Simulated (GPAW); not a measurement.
# How TaC absorbs and reflects light

Aim: the dielectric function of TaC, and the optical constants that follow from it. The cell comes from an older database entry, whose edges can differ from later determinations, mostly by under a per cent.

Calculated with GPAW 26.7.0; DFT, PBE, plane-wave PAW (GPAW data sets), scalar-relativistic, RPA, optical limit.

The database entry behind the starting cell differs from later determinations by our own check (0.1 to 0.3 % short, probably kX units), so it need not match the best structure at ambient conditions.

## 1. The structure

The structure is cubic, space group Fm-3m (No. 225). The conventional cell has a = 4.446 Å, b = 4.446 Å, c = 4.446 Å, α = 90.00°, β = 90.00°, γ = 90.00°. Nearest to Ta lie 6 C at 2.22 Å. Nearest to C lie 6 Ta at 2.22 Å. Farther neighbours are not listed.

Coordinates:

```
Ta C
1.0
     0.00000    2.22300    2.22300
     2.22300    0.00000    2.22300
     2.22300    2.22300    0.00000
Ta C
1 1
Direct
  0.00000 0.00000 0.00000
  0.50000 0.50000 0.50000
```

## 2. Bands for the response

At the fixed density, many empty bands are solved on the mesh of the response, since the spectrum sums over them.

This step: DFT, PBE, plane-wave PAW (GPAW data sets), scalar-relativistic, bands at fixed density (GPAW 26.7.0).

Input file nscf.py:

```python
from ase.dft.bandgap import bandgap
from gpaw import GPAW, FermiDirac

calc = GPAW('gs.gpw').fixed_density(kpts={'size': (16, 16, 16), 'gamma': True}, nbands=29, convergence={'bands': 23},
                                    occupations=FermiDirac(0.05), txt='nscf.txt')
print('gap (eV)', bandgap(calc, output=None)[0])
print('direct gap (eV)', bandgap(calc, direct=True, output=None)[0])
print('top band over the Fermi level (eV)', min(calc.get_eigenvalues(kpt=k)[22] for k in range(len(calc.get_ibz_k_points()))) - calc.get_fermi_level())
calc.write('full.gpw', mode='all')
```

Launch:

```bash
> OMP_NUM_THREADS=1 python nscf.py
```

Numbers of over 12 decimals in the logs are rounded to 6 here.

Output:

```text
Diagonalizing LCAO Hamiltonian
Converting LCAO to pw mode
convergence criteria:
- Maximum integral of absolute [eigenst]ate change: 4e-08 eV^2 / valence electron
maximum number of iterations: 150

SCF iterations
|iter     |      energy | eigst |  dens |
|iter:   1||             | +2.79 |       |
|iter:   2||             | +0.64 |       |
|iter:   3||             | -1.37 |       |
|iter:   4||             | -3.27 |       |
|iter:   5||             | -5.20 |       |
|iter:   6||             | -6.98 |       |
|iter:   7||             | -8.02c|       |
SCF steps: 7
  __  _  _
 | _ |_)|_||  |
 |__||  | ||/\| - 26.7.0

Versions:
  Python: 3.12.14
  ASE:    3.29.0
  Numpy:  2.5.5
  Scipy:  1.18.1
  Libxc:  7.0.0

Input parameters:
  mode=PW(ecut=500.0),
  convergence={'bands': 23},
  gpts=array([18, 18, 18]),
  kpts=MonkhorstPack(size=(16, 16, 16), gamma=True),
  maxiter=150,
  nbands=29,
  occupations=Occupations(name='fermi-dirac', width=0.05, fixmagmom=False),
  parallel={},
  xc=XC(name='PBE')

--- standard output ---
gap (eV) 0.0
direct gap (eV) 0.0
top band over the Fermi level (eV) 28.760045
```

Run time: 38 s. Hardware: 1 thread of Arm Neoverse V2, shared host; peak memory 0.19 GiB.

## 3. Dielectric function, RPA

Transitions between filled and empty bands, summed over the zone, give the optical response, so mesh, band count and broadening shape it.

The induced potential is part of this response.

This step: DFT, PBE, plane-wave PAW (GPAW data sets), scalar-relativistic, RPA, optical limit (GPAW 26.7.0).

Input file df.py:

```python
from gpaw.response.df import DielectricFunction

df = DielectricFunction('full.gpw', frequencies={'type': 'nonlinear', 'domega0': 0.03, 'omega2': 8},
                        ecut=50,
                        eta=0.1,
                        nbands=23,
                        rate=0.05,
                        txt='df.txt')
for direction in ['x']:
    df.get_dielectric_function(xc='RPA', direction=direction, filename=f'df_{direction}.csv')
```

Launch:

```bash
> OMP_NUM_THREADS=1 python df.py
```

Output:

```text
Using integrator: PointIntegrator
NonLinearFrequencyDescriptor(from 0.000 to 102.839 eV, 543 points)
Nonperiodic BCs:  [False False False]
Using integrator: PointIntegrator
NonLinearFrequencyDescriptor(from 0.000 to 102.839 eV, 543 points)
Nonperiodic BCs:  [False False False]
Using integrator: PointIntegrator

Calculating chi0 body with:
    Ground state adapter containing:
    Number of spins: 1
    Number of kpoints: 4096
    Number of irreducible kpoints: 145
    Number of completely occupied states: 8
    Number of partially occupied states: 11

    Linear response parametrization:
    q_c: [0.0, 0.0, 0.0]
    Number of frequency points: 543
    Planewave cutoff: 50.0
    Number of bands: 23
    Number of planewaves: 15
    Broadening (eta): 0.1

Integrating chi0 body.

Symmetries of q_c:
    Direct symmetries (Uq -> q): 48
    Indirect symmetries (TUq -> q): 0
In total 48 allowed symmetries.

145 groups of equivalent kpoints. 96.4599609375% reduction.

Integral kind: spectral function

Calculating chi0 optical extensions with:
    Ground state adapter containing:
    Number of spins: 1
    Number of kpoints: 4096
    Number of irreducible kpoints: 145
    Number of completely occupied states: 8
    Number of partially occupied states: 11

    Linear response parametrization:
    Number of frequency points: 543
    Planewave cutoff: 50.0
    Number of bands: 23
    Number of planewaves: 15
    Broadening (eta): 0.1
Integrating chi0 head and wings.

Symmetries of q_c:
    Direct symmetries (Uq -> q): 48
    Indirect symmetries (TUq -> q): 0
In total 48 allowed symmetries.

145 groups of equivalent kpoints. 96.4599609375% reduction.

Integral kind: spectral function wings

Calculating drude chi0 with:
    Number of frequency points:543
    Plasma frequency decay rate: 0.05 eV

    Ground state adapter containing:
    Number of spins: 1
    Number of kpoints: 4096
    Number of irreducible kpoints: 145
    Number of completely occupied states: 8
    Number of partially occupied states: 11

Symmetries of q_c:
    Direct symmetries (Uq -> q): 48
    Indirect symmetries (TUq -> q): 0
In total 48 allowed symmetries.

145 groups of equivalent kpoints. 96.4599609375% reduction.

Integral kind: intraband
Plasma frequency:
[[5.65-0.j 0.  +0.j 0.  -0.j]
 [0.  +0.j 5.65-0.j 0.  +0.j]
 [0.  -0.j 0.  +0.j 5.65-0.j]]
```

It took 11 s on 1 thread; peak memory 0.23 GiB.

Some rows of df_x.csv (energy; Re and Im without local fields; Re and Im with them):

```text
0.000000, 12802.056129, -0.000000, 12802.019564, -0.000000
0.460735, -121.272768, 37.369928, -121.305849, 37.372108
0.943989, -24.152779, 12.488861, -24.198692, 12.492091
1.451455, -1.196263, 9.510048, -1.218548, 9.515537
1.984998, 1.004467, 5.579553, 0.945618, 5.604413
2.546682, 4.078230, 5.128442, 4.020219, 5.131037
3.138794, 5.606388, 6.415091, 5.554970, 6.359331
3.763875, 9.009899, 7.090588, 8.898268, 7.055494
4.424758, 9.025766, 11.653731, 9.197482, 11.462538
5.124608, -0.201971, 12.820338, -0.146663, 13.052898
5.866977, 0.826249, 8.970099, 0.722173, 9.091137
6.655862, 1.249668, 7.732539, 1.221031, 7.789289
7.495775, -0.981705, 7.378403, -1.027428, 7.362227
8.391833, 1.032833, 6.763844, 1.120675, 6.829229
9.349861, -2.031884, 4.066775, -2.113817, 4.211203
10.376517, -1.297681, 5.470847, -1.420604, 5.702234
11.479449, 0.208117, 4.624333, -0.095379, 4.774316
12.667487, -2.524539, 3.789264, -2.822466, 3.640594
13.950874, -1.778050, 2.083682, -1.938226, 1.883103
```

The Im ε, E ∥ x has structure finer than the step of the table below, so its rows give means over 0.5 eV, whole bins alone (the curve runs from 0.305 to 15.0 eV). Peaks (eV: height): 1.56: 11.4, 4.93: 16.9, 8.83: 10.5.

Sum at mesh points, not converged in k. Im ε, E ∥ x against photon energy; means over each step:

```csv
photon energy (eV),"Im ε, E ∥ x"
1.0,12.8
1.5,9.41
2.0,6.09
2.5,5.89
3.0,5.86
3.5,5.93
4.0,8.38
4.5,12.2
5.0,14.8
5.5,10.0
6.0,9.22
6.5,8.18
7.0,8.75
7.5,7.36
8.0,5.75
8.5,7.58
9.0,7.71
9.5,4.36
10.0,5.23
10.5,4.79
11.0,4.04
11.5,4.77
12.0,4.98
12.5,4.00
13.0,2.77
13.5,2.39
14.0,1.80
14.5,1.85
```

Values under 1 per cm are given as 1; sum at mesh points, not converged in k. The absorption coefficient, E ∥ x by photon energy:

```
photon energy (eV)  absorption coefficient, E ∥ x (1/cm)
             0.492                                 5.1e5
             1.010                                 4.6e5
             1.486                                 3.6e5
             1.985                                 3.1e5
             2.508                                 3.1e5
             3.018                                 3.2e5
             3.510                                 3.6e5
             3.980                                 4.7e5
             4.516                                 7.7e5
             4.981                                 1.4e6
             5.515                                 1.2e6
             6.021                                 1.2e6
             6.494                                 1.3e6
             6.985                                 1.4e6
             7.496                                 1.6e6
             8.026                                 1.3e6
             8.516                                 1.5e6
             9.023                                 2.3e6
             9.483                                 1.6e6
            10.026                                 1.8e6
            10.519                                 2.0e6
            11.029                                 1.9e6
            11.479                                 1.8e6
            12.023                                 2.3e6
            12.504                                 2.4e6
            13.000                                 2.3e6
            13.512                                 2.2e6
            14.040                                 2.1e6
            14.493                                 2.0e6
```

The Im ε, E ∥ x has structure finer than the step of the table below, so its rows give means over 0.5 eV, whole bins alone (the curve runs from 0.305 to 15.0 eV). Peaks (eV: height): without local fields 1.56: 11.4, 4.93: 16.8, 8.77: 10.3; with local fields 1.56: 11.4, 4.93: 16.9, 8.83: 10.5.

Sum at mesh points, not converged in k. Im ε, E ∥ x against photon energy; means over each step:

| photon energy (eV) | without local fields | with local fields |
| --- | --- | --- |
| 1.0 | 12.8 | 12.8 |
| 1.5 | 9.40 | 9.41 |
| 2.0 | 6.07 | 6.09 |
| 2.5 | 5.88 | 5.89 |
| 3.0 | 5.89 | 5.86 |
| 3.5 | 5.96 | 5.93 |
| 4.0 | 8.52 | 8.38 |
| 4.5 | 12.4 | 12.2 |
| 5.0 | 14.7 | 14.8 |
| 5.5 | 9.88 | 10.0 |
| 6.0 | 9.14 | 9.22 |
| 6.5 | 8.13 | 8.18 |
| 7.0 | 8.71 | 8.75 |
| 7.5 | 7.37 | 7.36 |
| 8.0 | 5.76 | 5.75 |
| 8.5 | 7.51 | 7.58 |
| 9.0 | 7.49 | 7.71 |
| 9.5 | 4.21 | 4.36 |
| 10.0 | 5.05 | 5.23 |
| 10.5 | 4.59 | 4.79 |
| 11.0 | 3.87 | 4.04 |
| 11.5 | 4.64 | 4.77 |
| 12.0 | 5.03 | 4.98 |
| 12.5 | 4.14 | 4.00 |
| 13.0 | 2.96 | 2.77 |
| 13.5 | 2.59 | 2.39 |
| 14.0 | 2.01 | 1.80 |
| 14.5 | 2.16 | 1.85 |

The reflectivity at normal incidence, E ∥ x has structure finer than the step of the table below, so its rows give means over 0.25 eV, whole bins alone (the curve runs from 0.305 to 15.0 eV). Peaks (eV: height): 4.981: 48.8, 7.323: 43.7, 9.088: 53.6, 10.519: 43.2, 12.916: 52.4.

Sum at mesh points, not converged in k. The reflectivity at normal incidence, E ∥ x by photon energy; means over each step:

| photon energy (eV) | reflectivity at normal incidence, E ∥ x (%) |
| --- | --- |
| 0.50 | 93.9 |
| 0.75 | 87.8 |
| 1.00 | 80.3 |
| 1.25 | 65.4 |
| 1.50 | 47.1 |
| 1.75 | 46.5 |
| 2.00 | 29.8 |
| 2.25 | 27.4 |
| 2.50 | 26.4 |
| 2.75 | 26.5 |
| 3.00 | 27.9 |
| 3.25 | 26.4 |
| 3.50 | 30.1 |
| 3.75 | 31.8 |
| 4.00 | 34.8 |
| 4.25 | 37.3 |
| 4.50 | 39.5 |
| 4.75 | 44.3 |
| 5.00 | 48.0 |
| 5.25 | 43.5 |
| 5.50 | 39.5 |
| 5.75 | 39.8 |
| 6.00 | 37.7 |
| 6.25 | 39.3 |
| 6.50 | 36.9 |
| 6.75 | 35.8 |
| 7.00 | 37.3 |
| 7.25 | 42.2 |
| 7.50 | 40.9 |
| 7.75 | 37.0 |
| 8.00 | 30.2 |
| 8.25 | 31.9 |
| 8.50 | 33.2 |
| 8.75 | 41.7 |
| 9.00 | 51.9 |
| 9.25 | 47.6 |
| 9.50 | 36.1 |
| 9.75 | 33.1 |
| 10.00 | 35.9 |
| 10.25 | 36.7 |
| 10.50 | 41.6 |
| 10.75 | 36.0 |
| 11.00 | 36.5 |
| 11.25 | 30.7 |
| 11.50 | 31.9 |
| 11.75 | 37.7 |
| 12.00 | 41.4 |
| 12.25 | 44.6 |
| 12.50 | 47.4 |
| 12.75 | 50.7 |
| 13.00 | 50.8 |
| 13.25 | 48.0 |
| 13.50 | 48.4 |
| 13.75 | 50.7 |
| 14.00 | 50.4 |
| 14.25 | 45.8 |
| 14.50 | 40.6 |
| 14.75 | 44.6 |

The loss function −Im 1/ε at q → 0, E ∥ x has structure finer than the step of the table below, so its rows give means over 0.5 eV, whole bins alone (the curve runs from 0.305 to 15.0 eV). Peaks (eV: height): 1.95: 0.174, 7.85: 0.194, 9.55: 0.230, 11.18: 0.266, 14.40: 0.381.

Sum at mesh points, not converged in k. Loss function −Im 1/ε at q → 0, E ∥ x against energy loss; means over each step:

energy loss (eV), loss function −Im 1/ε at q → 0, E ∥ x and a bar:
```
      1.0      0.026 
      1.5      0.091 ######
      2.0      0.148 ###########
      2.5      0.109 ########
      3.0      0.083 #####
      3.5      0.057 ###
      4.0      0.051 ##
      4.5      0.051 ##
      5.0      0.066 ####
      5.5      0.099 #######
      6.0      0.107 ########
      6.5      0.121 #########
      7.0      0.113 ########
      7.5      0.134 ##########
      8.0      0.171 ##############
      8.5      0.130 ##########
      9.0      0.110 ########
      9.5      0.207 #################
     10.0      0.187 ###############
     10.5      0.189 ###############
     11.0      0.233 ###################
     11.5      0.209 #################
     12.0      0.176 ##############
     12.5      0.173 ##############
     13.0      0.201 ################
     13.5      0.228 ###################
     14.0      0.267 #######################
     14.5      0.344 ##############################
```

From ε follow the optical constants at some laser and lamp lines:

| wavelength (nm) | n | k | R (%) | 1/α |
| --- | --- | --- | --- | --- |
| 1550 | 1.55 | 5.989 | 85.3 | 21 nm |
| 800 | 2.19 | 2.596 | 48.2 | 25 nm |
| 633 | 1.77 | 1.606 | 31.0 | 31 nm |
| 450 | 2.63 | 1.130 | 27.2 | 32 nm |
| 405 | 2.83 | 1.150 | 29.2 | 28 nm |
| 365 | 3.01 | 0.855 | 28.4 | 34 nm |
| 308 | 3.45 | 1.249 | 35.4 | 20 nm |

In reflection the computed colour is grey: x = 0.320, y = 0.334, luminous reflectivity 28 %.

## 4. Summary of results

At this level (PBE, RPA) TaC is a metal. The mesh is too coarse to trust the carriers' weight, the reflectivity or the colour to better than tens of per cent. In reflection the computed colour is grey: x = 0.320, y = 0.334, luminous reflectivity 28 %. The carriers' damping of 0.05 eV is typed, not computed; it shapes the response at the lowest energies. Spin-orbit coupling is left out although heavy atoms are present. In this version of GPAW the matrix elements of the optical limit are incomplete, which can lower ε − 1 by up to a tenth where first-row anions or d states rule, and shift it by more in d metals. GPAW's carrier term has the form −ωp²/(ω + i·rate)², which damps like twice the rate and fails at low energy, so the curves leave the lowest energies out. The sum runs over mesh points 0.15 Å⁻¹ apart with no interpolation, so peaks are partly noise of the mesh, and the Drude plasma energy, a sum over the Fermi surface, isn't converged.

[Machine, clock and banner lines and Python warnings are left out of the logs.]

[Logs are printed without paths, hosts, clocks, repeated set-up lines and the standing remarks that a program may print on its own settings, such as how far it seeks lower states.]

[Hosts, paths, dates, database ids (printed as entryN), source tags and the programs' standing remarks are cut or masked in the printed files.]
